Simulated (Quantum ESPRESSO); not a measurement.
# MnAs: the choice of functional

How much do the magnetic results of MnAs hang on the functional?

Method: LDA; plane waves with GBRV 1.5 LDA potentials, no spin-orbit coupling (settings of the first rung), in Quantum ESPRESSO 7.5.

The database entry behind the starting cell differs from later determinations by our own check (0.1 to 0.3 % short, probably kX units), so it need not match the best structure at ambient conditions.

## (1) Starting point

Symmetry: P6_3/mmc, No. 194, hexagonal system. Conventional cell: a = 3.710 Å, b = 3.710 Å, c = 5.691 Å, α = 90.00°, β = 90.00°, γ = 120.00°. Nearest to Mn lie 6 As at 2.57 Å and 2 Mn at 2.85 Å. Nearest to As lie 6 Mn at 2.57 Å. Farther neighbours are not listed.

Structure file:

```cif
data_structure
_symmetry_space_group_name_H-M 'P6_3/mmc'
_symmetry_Int_Tables_number 194
_cell_length_a 3.7100
_cell_length_b 3.7100
_cell_length_c 5.6910
_cell_angle_alpha 90.000
_cell_angle_beta 90.000
_cell_angle_gamma 120.000
_cell_volume 67.84
loop_
_atom_site_label
_atom_site_type_symbol
_atom_site_symmetry_multiplicity
_atom_site_Wyckoff_symbol
_atom_site_fract_x
_atom_site_fract_y
_atom_site_fract_z
_atom_site_occupancy
Mn1 Mn 2 a 0.00000 0.00000 0.00000 1
As1 As 2 c 0.33333 0.66667 0.25000 1
```

The cell comes from the Crystallography Open Database.

## (2) Rung 1, start ferro ++

Input file pw.in:

```
&CONTROL
  calculation = 'scf'
  prefix = 'pwscf'
  outdir = './tmp'
  pseudo_dir = './pseudo'
  disk_io = 'nowf'
  tprnfor = .true.
  tstress = .true.
/
&SYSTEM
  ibrav = 0
  celldm(1) = 8
  nat = 4
  ntyp = 2
  ecutwfc = 40
  ecutrho = 280
  nbnd = 32
  occupations = 'smearing'
  smearing = 'fd'
  degauss = 0.00734986
  nspin = 2
  starting_magnetization(1) = 0.2333
  starting_magnetization(2) = 0
/
&ELECTRONS
  conv_thr = 8d-09
  electron_maxstep = 150
  mixing_beta = 0.3
/
ATOMIC_SPECIES
Mn     54.9380 mn_lda_v1.5.uspp.F.UPF
As     74.9216 as_lda_v1.uspp.F.UPF
CELL_PARAMETERS alat
   0.8763604902952    0.0000000000000    0.0000000000000
  -0.4381802451476    0.7589504474591    0.0000000000000
   0.0000000000000    0.0000000000000    1.3443039219057
ATOMIC_POSITIONS crystal
Mn      0.0000000000    0.0000000000    0.0000000000
Mn      0.0000000000    0.0000000000    0.5000000000
As      0.3333333333    0.6666666667    0.2500000000
As      0.6666666667    0.3333333333    0.7500000000
K_POINTS automatic
8 8 8 0 0 0
```

Run with:

```bash
$ OMP_NUM_THREADS=1 mpirun -n 2 pw.x -nk 2 -in pw.in > pw.out
```

The log of the run:

```text
Program PWSCF v.7.5 starts

     Message from routine setup:
     using ibrav=0 with symmetry is DISCOURAGED, use correct ibrav instead

     K-points division:     npool     =       2
     Subspace diagonalization in iterative solution of the eigenvalue problem:

     bravais-lattice index     =            0
     lattice parameter (alat)  =       8.0000  a.u.
     unit-cell volume          =     457.7872 (a.u.)^3
     number of atoms/cell      =            4
     number of atomic types    =            2
     number of electrons       =        40.00
     number of Kohn-Sham states=           32
     kinetic-energy cutoff     =      40.0000  Ry
     charge density cutoff     =     280.0000  Ry
     scf convergence threshold =      8.0E-09
     mixing beta               =       0.3000
     number of iterations used =            8  plain     mixing
     Exchange-correlation= SLA  PZ   NOGX NOGC
                           (   1   1   0   0   0   0   0)

     celldm(1)=   8.000000  celldm(2)=   0.000000  celldm(3)=   0.000000
     celldm(4)=   0.000000  celldm(5)=   0.000000  celldm(6)=   0.000000

     crystal axes: (cart. coord. in units of alat)
               a(1) = (   0.876360   0.000000   0.000000 )
               a(2) = (  -0.438180   0.758950   0.000000 )
               a(3) = (   0.000000   0.000000   1.344304 )

     reciprocal axes: (cart. coord. in units 2 pi/alat)
               b(1) = (  1.141083  0.658805 -0.000000 )
               b(2) = (  0.000000  1.317609  0.000000 )
               b(3) = (  0.000000 -0.000000  0.743879 )

     PseudoPot. # 1 for Mn read from file:
     mn_lda_v1.5.uspp.F.UPF
     Pseudo is Ultrasoft + core correction, Zval = 15.0

     PseudoPot. # 2 for As read from file:
     as_lda_v1.uspp.F.UPF
     Pseudo is Ultrasoft + core correction, Zval =  5.0

     atomic species   valence    mass     pseudopotential
     Mn               15.00    54.93800     Mn( 1.00)
     As                5.00    74.92160     As( 1.00)

     Starting magnetic structure
     atomic species   magnetization
     Mn              0.233
     As              0.000

     24 Sym. Ops., with inversion, found (12 have fractional translation)

   Cartesian axes

     site n.     atom                  positions (alat units)
         1        Mn     tau(   1) = (   0.0000000   0.0000000   0.0000000  )
         2        Mn     tau(   2) = (   0.0000000   0.0000000   0.6721520  )
         3        As     tau(   3) = (  -0.0000000   0.5059670   0.3360760  )
         4        As     tau(   4) = (   0.4381802   0.2529835   1.0082279  )

     number of k points=    50  Fermi-Dirac smearing, width (Ry)=  0.0073
                       cart. coord. in units 2pi/alat
        k(    1) = (   0.0000000   0.0000000   0.0000000), wk =   0.0019531
        k(    2) = (   0.0000000   0.0000000   0.0929849), wk =   0.0039062
        k(    3) = (   0.0000000   0.0000000   0.1859699), wk =   0.0039062
        k(    4) = (   0.0000000   0.0000000   0.2789548), wk =   0.0039062
        k(    5) = (   0.0000000   0.0000000  -0.3719397), wk =   0.0019531
        [... 45 further k-points ...]

     Dense  grid:    36183 G-vectors     FFT dimensions: (  40,  40,  60)

     Smooth grid:    15685 G-vectors     FFT dimensions: (  30,  30,  48)

     Check: negative core charge=   -0.000025
     Generating pointlists ...
     new r_m :   0.2506 (alat units)  2.0045 (a.u.) for type    1
     new r_m :   0.2506 (alat units)  2.0045 (a.u.) for type    2

     Initial potential from superposition of free atoms

     starting charge      38.9995, renormalised to      40.0000
     Starting wfcs are   34 randomized atomic wfcs

     Self-consistent Calculation

     iteration #  1     ecut=    40.00 Ry     beta= 0.30
     Davidson diagonalization with overlap
     ethr =  1.00E-02,  avg # of iterations =  4.2

     total energy              =    -501.18852975 Ry
     estimated scf accuracy    <       2.75251712 Ry

     total magnetization       =     5.76 Bohr mag/cell
     absolute magnetization    =     5.96 Bohr mag/cell

     iteration #  2     ecut=    40.00 Ry     beta= 0.30
     Davidson diagonalization with overlap
     ethr =  6.88E-03,  avg # of iterations =  2.2

     total energy              =    -501.66548106 Ry
     estimated scf accuracy    <       2.53774007 Ry

     total magnetization       =     4.72 Bohr mag/cell
     absolute magnetization    =     5.36 Bohr mag/cell

     [... further iterations left out ...]

     iteration # 11     ecut=    40.00 Ry     beta= 0.30
     Davidson diagonalization with overlap
     ethr =  2.30E-10,  avg # of iterations =  2.2

     total energy              =    -502.01068976 Ry
     estimated scf accuracy    <       0.00000002 Ry

     total magnetization       =     5.90 Bohr mag/cell
     absolute magnetization    =     6.52 Bohr mag/cell

     iteration # 12     ecut=    40.00 Ry     beta= 0.30
     Davidson diagonalization with overlap
     ethr =  4.42E-11,  avg # of iterations =  3.8

     Magnetic moment per site  (integrated on atomic sphere of radius R)
     atom   1 (R=0.251)  charge= 13.3809  magn=  2.9462
     atom   2 (R=0.251)  charge= 13.3809  magn=  2.9462
     atom   3 (R=0.251)  charge=  2.9965  magn= -0.1052
     atom   4 (R=0.251)  charge=  2.9965  magn= -0.1052

     End of self-consistent calculation

     Number of k-points >= 100: set verbosity='high' to print the bands.

     the Fermi energy is    10.8012 ev

!    total energy              =    -502.01068978 Ry
     estimated scf accuracy    <          8.7E-10 Ry
     smearing contrib. (-TS)   =      -0.00704663 Ry
     internal energy E=F+TS    =    -502.00364314 Ry

     The total energy is F=E-TS. E is the sum of the following terms:
     one-electron contribution =    -274.36748651 Ry
     hartree contribution      =     152.63229183 Ry
     xc contribution           =    -114.78308644 Ry
     ewald contribution        =    -265.48536201 Ry

     total magnetization       =     5.90 Bohr mag/cell
     absolute magnetization    =     6.52 Bohr mag/cell

     convergence has been achieved in  12 iterations

     Forces acting on atoms (cartesian axes, Ry/au):

     atom    1 type  1   force =     0.00000000    0.00000000   -0.00000000
     atom    2 type  1   force =     0.00000000   -0.00000000    0.00000000
     atom    3 type  2   force =    -0.00000000   -0.00000000   -0.00000000
     atom    4 type  2   force =    -0.00000000   -0.00000000   -0.00000000

     Total force =     0.000000     Total SCF correction =     0.000000

     Computing stress (Cartesian axis) and pressure

          total   stress  (Ry/bohr**3)                   (kbar)     P=     -135.18
  -0.00085738   0.00000000   0.00000000         -126.13        0.00        0.00
   0.00000000  -0.00085738   0.00000000            0.00     -126.13        0.00
   0.00000000   0.00000000  -0.00104197            0.00        0.00     -153.28

=------------------------------------------------------------------------------=
   JOB DONE.
=------------------------------------------------------------------------------=
```

Wall time 38 s (2 MPI ranks of Intel Xeon 6975P-C (Granite Rapids), shared host); peak memory 0.36 GiB.

Spin moment in the atom's sphere by atom:

| atom | spin moment in the atom's sphere (μB) |
| --- | --- |
| Mn1 | 2.95 |
| Mn2 | 2.95 |
| As3 | -0.11 |
| As4 | -0.11 |

Numbers from this step:

```
magnetization : 5.901 μB
final state   : ferromagnetic
```

## (3) Rung 1, start antiferro +-

pw.in, as its differences from that of step 2:

```diff
@@ -13,6 +13,6 @@
   nat = 4
-  ntyp = 2
+  ntyp = 3
   ecutwfc = 40
   ecutrho = 280
-  nbnd = 32
+  nbnd = 28
   occupations = 'smearing'
@@ -22,3 +22,4 @@
   starting_magnetization(1) = 0.2333
-  starting_magnetization(2) = 0
+  starting_magnetization(2) = -0.2333
+  starting_magnetization(3) = 0
 /
@@ -30,3 +31,4 @@
 ATOMIC_SPECIES
-Mn     54.9380 mn_lda_v1.5.uspp.F.UPF
+Mn1    54.9380 mn_lda_v1.5.uspp.F.UPF
+Mn2    54.9380 mn_lda_v1.5.uspp.F.UPF
 As     74.9216 as_lda_v1.uspp.F.UPF
@@ -37,4 +39,4 @@
 ATOMIC_POSITIONS crystal
-Mn      0.0000000000    0.0000000000    0.0000000000
-Mn      0.0000000000    0.0000000000    0.5000000000
+Mn1     0.0000000000    0.0000000000    0.0000000000
+Mn2     0.0000000000    0.0000000000    0.5000000000
 As      0.3333333333    0.6666666667    0.2500000000
```

The log of the run:

```text
     [... lines left out ...]
Program PWSCF v.7.5 starts
     [... lines left out ...]
     number of atoms/cell      =            4
     [... lines left out ...]
     number of electrons       =        40.00
     number of Kohn-Sham states=           28
     kinetic-energy cutoff     =      40.0000  Ry
     charge density cutoff     =     280.0000  Ry
     scf convergence threshold =      8.0E-09
     [... lines left out ...]
     12 Sym. Ops., with inversion, found
     [... lines left out ...]
     number of k points=    65  Fermi-Dirac smearing, width (Ry)=  0.0073
     [... lines left out ...]
     iteration # 14     ecut=    40.00 Ry     beta= 0.30
     [... lines left out ...]
     Magnetic moment per site  (integrated on atomic sphere of radius R)
     atom   1 (R=0.251)  charge= 13.3840  magn=  2.7954
     atom   2 (R=0.251)  charge= 13.3840  magn= -2.7955
     atom   3 (R=0.251)  charge=  2.9902  magn=  0.0000
     atom   4 (R=0.251)  charge=  2.9902  magn=  0.0000
     [... lines left out ...]
     the Fermi energy is    10.6718 ev
!    total energy              =    -502.00226799 Ry
     estimated scf accuracy    <          1.2E-09 Ry
     smearing contrib. (-TS)   =      -0.00960131 Ry
     [... lines left out ...]
     total magnetization       =    -0.00 Bohr mag/cell
     absolute magnetization    =     6.08 Bohr mag/cell
     convergence has been achieved in  14 iterations
     [... lines left out ...]
     Total force =     0.000003     Total SCF correction =     0.000010
     [... lines left out ...]
          total   stress  (Ry/bohr**3)                   (kbar)     P=     -152.09
     [... lines left out ...]
```

The job ended after 49 s (2 MPI ranks; peak memory 0.38 GiB).

Spin moment in the atom's sphere by atom:

| atom | spin moment in the atom's sphere (μB) |
| --- | --- |
| Mn1 | 2.80 |
| Mn2 | -2.80 |
| As3 | 0.00 |
| As4 | 0.00 |

This step gave:

- magnetization: 0 μB
- final state: antiferromagnetic

## (4) Rung 2, start ferro ++

Input file pw.in:

```
&CONTROL
  calculation = 'scf'
  prefix = 'pwscf'
  outdir = './tmp'
  pseudo_dir = './pseudo'
  disk_io = 'nowf'
  tprnfor = .true.
  tstress = .true.
/
&SYSTEM
  ibrav = 0
  celldm(1) = 8
  nat = 4
  ntyp = 2
  ecutwfc = 40
  ecutrho = 280
  nbnd = 32
  occupations = 'smearing'
  smearing = 'fd'
  degauss = 0.00734986
  nspin = 2
  starting_magnetization(1) = 0.2333
  starting_magnetization(2) = 0
/
&ELECTRONS
  conv_thr = 8d-09
  electron_maxstep = 150
  mixing_beta = 0.3
/
ATOMIC_SPECIES
Mn     54.9380 mn_pbesol_v1.5.uspp.F.UPF
As     74.9216 as_pbesol_v1.uspp.F.UPF
CELL_PARAMETERS alat
   0.8763604902952    0.0000000000000    0.0000000000000
  -0.4381802451476    0.7589504474591    0.0000000000000
   0.0000000000000    0.0000000000000    1.3443039219057
ATOMIC_POSITIONS crystal
Mn      0.0000000000    0.0000000000    0.0000000000
Mn      0.0000000000    0.0000000000    0.5000000000
As      0.3333333333    0.6666666667    0.2500000000
As      0.6666666667    0.3333333333    0.7500000000
K_POINTS automatic
8 8 8 0 0 0
```

The log of the run:

```text
     [... lines left out ...]
Program PWSCF v.7.5 starts
     [... lines left out ...]
     number of atoms/cell      =            4
     [... lines left out ...]
     number of electrons       =        40.00
     number of Kohn-Sham states=           32
     kinetic-energy cutoff     =      40.0000  Ry
     charge density cutoff     =     280.0000  Ry
     scf convergence threshold =      8.0E-09
     [... lines left out ...]
     24 Sym. Ops., with inversion, found (12 have fractional translation)
     [... lines left out ...]
     number of k points=    50  Fermi-Dirac smearing, width (Ry)=  0.0073
     [... lines left out ...]
     iteration # 12     ecut=    40.00 Ry     beta= 0.30
     [... lines left out ...]
     Magnetic moment per site  (integrated on atomic sphere of radius R)
     atom   1 (R=0.251)  charge= 13.3569  magn=  3.1277
     atom   2 (R=0.251)  charge= 13.3569  magn=  3.1277
     atom   3 (R=0.251)  charge=  2.9898  magn= -0.1247
     atom   4 (R=0.251)  charge=  2.9898  magn= -0.1247
     [... lines left out ...]
     the Fermi energy is    11.0898 ev
!    total energy              =    -502.17259949 Ry
     estimated scf accuracy    <          5.4E-09 Ry
     smearing contrib. (-TS)   =      -0.00639894 Ry
     [... lines left out ...]
     total magnetization       =     6.22 Bohr mag/cell
     absolute magnetization    =     6.97 Bohr mag/cell
     convergence has been achieved in  12 iterations
     [... lines left out ...]
     Total force =     0.000000     Total SCF correction =     0.000000
     [... lines left out ...]
          total   stress  (Ry/bohr**3)                   (kbar)     P=      -81.25
     [... lines left out ...]
```

Wall time 37 s (2 MPI ranks); peak memory 0.36 GiB.

Numbers from this step:

| Property | Result |
| --- | --- |
| magnetization | 6.223 μB |
| final state | ferromagnetic |
| largest moment | 3.128 μB |

## (5) Rung 2, start antiferro +-

pw.in, as its differences from that of step 4:

```diff
@@ -13,6 +13,6 @@
   nat = 4
-  ntyp = 2
+  ntyp = 3
   ecutwfc = 40
   ecutrho = 280
-  nbnd = 32
+  nbnd = 28
   occupations = 'smearing'
@@ -22,3 +22,4 @@
   starting_magnetization(1) = 0.2333
-  starting_magnetization(2) = 0
+  starting_magnetization(2) = -0.2333
+  starting_magnetization(3) = 0
 /
@@ -30,3 +31,4 @@
 ATOMIC_SPECIES
-Mn     54.9380 mn_pbesol_v1.5.uspp.F.UPF
+Mn1    54.9380 mn_pbesol_v1.5.uspp.F.UPF
+Mn2    54.9380 mn_pbesol_v1.5.uspp.F.UPF
 As     74.9216 as_pbesol_v1.uspp.F.UPF
@@ -37,4 +39,4 @@
 ATOMIC_POSITIONS crystal
-Mn      0.0000000000    0.0000000000    0.0000000000
-Mn      0.0000000000    0.0000000000    0.5000000000
+Mn1     0.0000000000    0.0000000000    0.0000000000
+Mn2     0.0000000000    0.0000000000    0.5000000000
 As      0.3333333333    0.6666666667    0.2500000000
```

The log of the run:

```text
     [... lines left out ...]
Program PWSCF v.7.5 starts
     [... lines left out ...]
     number of atoms/cell      =            4
     [... lines left out ...]
     number of electrons       =        40.00
     number of Kohn-Sham states=           28
     kinetic-energy cutoff     =      40.0000  Ry
     charge density cutoff     =     280.0000  Ry
     scf convergence threshold =      8.0E-09
     [... lines left out ...]
     12 Sym. Ops., with inversion, found
     [... lines left out ...]
     number of k points=    65  Fermi-Dirac smearing, width (Ry)=  0.0073
     [... lines left out ...]
     iteration # 13     ecut=    40.00 Ry     beta= 0.30
     [... lines left out ...]
     Magnetic moment per site  (integrated on atomic sphere of radius R)
     atom   1 (R=0.251)  charge= 13.3602  magn=  2.9918
     atom   2 (R=0.251)  charge= 13.3602  magn= -2.9920
     atom   3 (R=0.251)  charge=  2.9831  magn=  0.0000
     atom   4 (R=0.251)  charge=  2.9831  magn=  0.0000
     [... lines left out ...]
     the Fermi energy is    10.9246 ev
!    total energy              =    -502.16270570 Ry
     estimated scf accuracy    <          4.1E-09 Ry
     smearing contrib. (-TS)   =      -0.00883684 Ry
     [... lines left out ...]
     total magnetization       =    -0.00 Bohr mag/cell
     absolute magnetization    =     6.54 Bohr mag/cell
     convergence has been achieved in  13 iterations
     [... lines left out ...]
     Total force =     0.000006     Total SCF correction =     0.000010
     [... lines left out ...]
          total   stress  (Ry/bohr**3)                   (kbar)     P=      -99.68
     [... lines left out ...]
```

Run time: 47 s. Hardware: 2 MPI ranks; peak memory 0.38 GiB.

Read from the output:

| Quantity | Value |
| --- | --- |
| magnetization | 0 μB |
| final state | antiferromagnetic |
| largest moment | 2.992 μB |

## (6) Rung 3, start ferro ++

Input file pw.in:

```
&CONTROL
  calculation = 'scf'
  prefix = 'pwscf'
  outdir = './tmp'
  pseudo_dir = './pseudo'
  disk_io = 'nowf'
  tprnfor = .true.
  tstress = .true.
/
&SYSTEM
  ibrav = 0
  celldm(1) = 8
  nat = 4
  ntyp = 2
  ecutwfc = 40
  ecutrho = 280
  nbnd = 32
  occupations = 'smearing'
  smearing = 'fd'
  degauss = 0.00734986
  nspin = 2
  starting_magnetization(1) = 0.2333
  starting_magnetization(2) = 0
/
&ELECTRONS
  conv_thr = 8d-09
  electron_maxstep = 150
  mixing_beta = 0.3
/
ATOMIC_SPECIES
Mn     54.9380 mn_pbe_v1.5.uspp.F.UPF
As     74.9216 as_pbe_v1.uspp.F.UPF
CELL_PARAMETERS alat
   0.8763604902952    0.0000000000000    0.0000000000000
  -0.4381802451476    0.7589504474591    0.0000000000000
   0.0000000000000    0.0000000000000    1.3443039219057
ATOMIC_POSITIONS crystal
Mn      0.0000000000    0.0000000000    0.0000000000
Mn      0.0000000000    0.0000000000    0.5000000000
As      0.3333333333    0.6666666667    0.2500000000
As      0.6666666667    0.3333333333    0.7500000000
K_POINTS automatic
8 8 8 0 0 0
```

The log of the run:

```text
     [... lines left out ...]
Program PWSCF v.7.5 starts
     [... lines left out ...]
     number of atoms/cell      =            4
     [... lines left out ...]
     number of electrons       =        40.00
     number of Kohn-Sham states=           32
     kinetic-energy cutoff     =      40.0000  Ry
     charge density cutoff     =     280.0000  Ry
     scf convergence threshold =      8.0E-09
     [... lines left out ...]
     24 Sym. Ops., with inversion, found (12 have fractional translation)
     [... lines left out ...]
     number of k points=    50  Fermi-Dirac smearing, width (Ry)=  0.0073
     [... lines left out ...]
     iteration # 12     ecut=    40.00 Ry     beta= 0.30
     [... lines left out ...]
     Magnetic moment per site  (integrated on atomic sphere of radius R)
     atom   1 (R=0.251)  charge= 13.3566  magn=  3.1569
     atom   2 (R=0.251)  charge= 13.3566  magn=  3.1569
     atom   3 (R=0.251)  charge=  2.9977  magn= -0.1295
     atom   4 (R=0.251)  charge=  2.9977  magn= -0.1295
     [... lines left out ...]
     the Fermi energy is    11.2567 ev
!    total energy              =    -503.02791755 Ry
     estimated scf accuracy    <          5.4E-09 Ry
     smearing contrib. (-TS)   =      -0.00630842 Ry
     [... lines left out ...]
     total magnetization       =     6.26 Bohr mag/cell
     absolute magnetization    =     7.05 Bohr mag/cell
     convergence has been achieved in  12 iterations
     [... lines left out ...]
     Total force =     0.000000     Total SCF correction =     0.000000
     [... lines left out ...]
          total   stress  (Ry/bohr**3)                   (kbar)     P=      -29.95
     [... lines left out ...]
```

It took 37 s on 2 MPI ranks; peak memory 0.27 GiB.

Numbers from this step:

* magnetization: 6.261 μB
* final state: ferromagnetic
* largest moment: 3.157 μB

(Continued in part 2 of 3.)

[Logs and program files are shortened in this print: banners, set-up blocks, solver, clock and traceback lines can be left out without a mark of their own.]

[Logs are printed without paths, hosts, clocks, repeated set-up lines and the standing remarks that a program may print on its own settings, such as how far it seeks lower states.]

[Hosts, paths, dates, database ids (printed as entryN), source tags and the programs' standing remarks are cut or masked in the printed files.]

[Where a cell is said to come from a database of computed structures, the database is the Materials Project.]
